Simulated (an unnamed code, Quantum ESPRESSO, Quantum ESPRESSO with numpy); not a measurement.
# RbH: Seebeck coefficient, 900 K against p-type doping, fitted and tested on a withheld row

The database entry behind the starting cell differs from later determinations by our own check (0.1 to 0.3 % short, probably kX units), so it need not match the best structure at ambient conditions.

System: RbH, 1 Rb and 1 H in the cell, space group Fm-3m. Cell as run: a = 4.091, b = 4.091, c = 4.091 Å, angles 60.0, 60.0, 60.0°, 2 atoms.

Method: DFT LDA, scalar-relativistic, plane waves, PseudoDojo norm-conserving pseudopotentials (Quantum ESPRESSO 7.5 and the unnamed code). Semilocal functionals usually give gaps that are too small, and light masses that are too light along with them. Spin–orbit coupling is left out, which can shift and split bands of the heavier elements. The cutoff lies under the value recommended for these files.

Boltzmann transport in rigid bands with a constant relaxation time, without phonon drag. Mean of the diagonal.

Computed values, one withheld:

| p-type doping (cm⁻³) | Seebeck coefficient, 900 K (μV/K) |
| --- | --- |
| 1.000e17 | ? |
| 1.000e18 | 755.1 |
| 3.000e18 | 660.5 |
| 1.000e19 | 556.9 |
| 3.000e19 | 462.7 |
| 1.000e20 | 360.4 |
| 3.000e20 | 269.8 |
| 1.000e21 | 178.7 |

**Question.** Fit the rows given and predict the Seebeck coefficient, 900 K at p-type doping = 1.000e17 cm⁻³.

**Law.** For a non-degenerate semiconductor the Seebeck coefficient moves by (k/e) ln 10 = 198 μV/K for each decade of carriers, a straight line in log10 n. Only rows with |S| over 200 μV/K (a picked bound, near the onset of degeneracy) and past any maximum of |S| are used. In symbols, S = c0 + c1 log10 n, with Seebeck coefficient, 900 K in μV/K.

**Fit.** Least squares on 6 rows: the means are 19.2385 for log10 n and 510.9 for the value; the sums about the means are Sxx = 4.34129 and Sxy = -852.037. So c1 = Sxy/Sxx = -196.263 and c0 = 510.9 − c1 × 19.2385 = 4286.71.

| p-type doping (cm⁻³) | log10 n | computed | fit | computed − fit |
| --- | --- | --- | --- | --- |
| 1.000e18 | 18 | 755.1 | 753.98 | 1.12 |
| 3.000e18 | 18.477 | 660.5 | 660.36 | 0.14 |
| 1.000e19 | 19 | 556.9 | 557.71 | -0.81 |
| 3.000e19 | 19.477 | 462.7 | 464.10 | -1.40 |
| 1.000e20 | 20 | 360.4 | 361.45 | -1.05 |
| 3.000e20 | 20.477 | 269.8 | 267.83 | 1.97 |

The slope is -196 μV/K a decade, 99 % of the non-degenerate 198.

**Prediction.** At p-type doping = 1.000e17 cm⁻³, log10 n = 17, so the law predicts 950.24 μV/K. The computed value is 953.5 μV/K, 3.26 above the prediction (0.3 % of it). The row lies beyond the fitted rows, so this is an extrapolation. The miss is 2.7 times the rms residual of the fit, 1.22.

Measured cost of this study's runs, whether or not they are used above (Quantum ESPRESSO's pw.x, LDA, RbH, 2 atoms, cutoff 74 Ry), all on 4 MPI ranks of Arm Neoverse V1, shared host:

| run | k-mesh | dense mesh | runs | wall time |
| --- | --- | --- | --- | --- |
| SCF | 6×6×6 | – | 2 | 2.6 to 3.1 s each |
| cell relaxation | 6×6×6 | – | 1 | 20 s |
| states at fixed density | 20×20×20 | 20×20×20 | 1 | 41 s |
| bands at fixed density | – | – | 2 | 9.2 to 18 s each |

Each time is that of one step. Some steps read the files of earlier runs, which need not all be listed here.

[Hosts, paths, dates, database ids (printed as entryN), source tags and the programs' standing remarks are cut or masked in the printed files.]
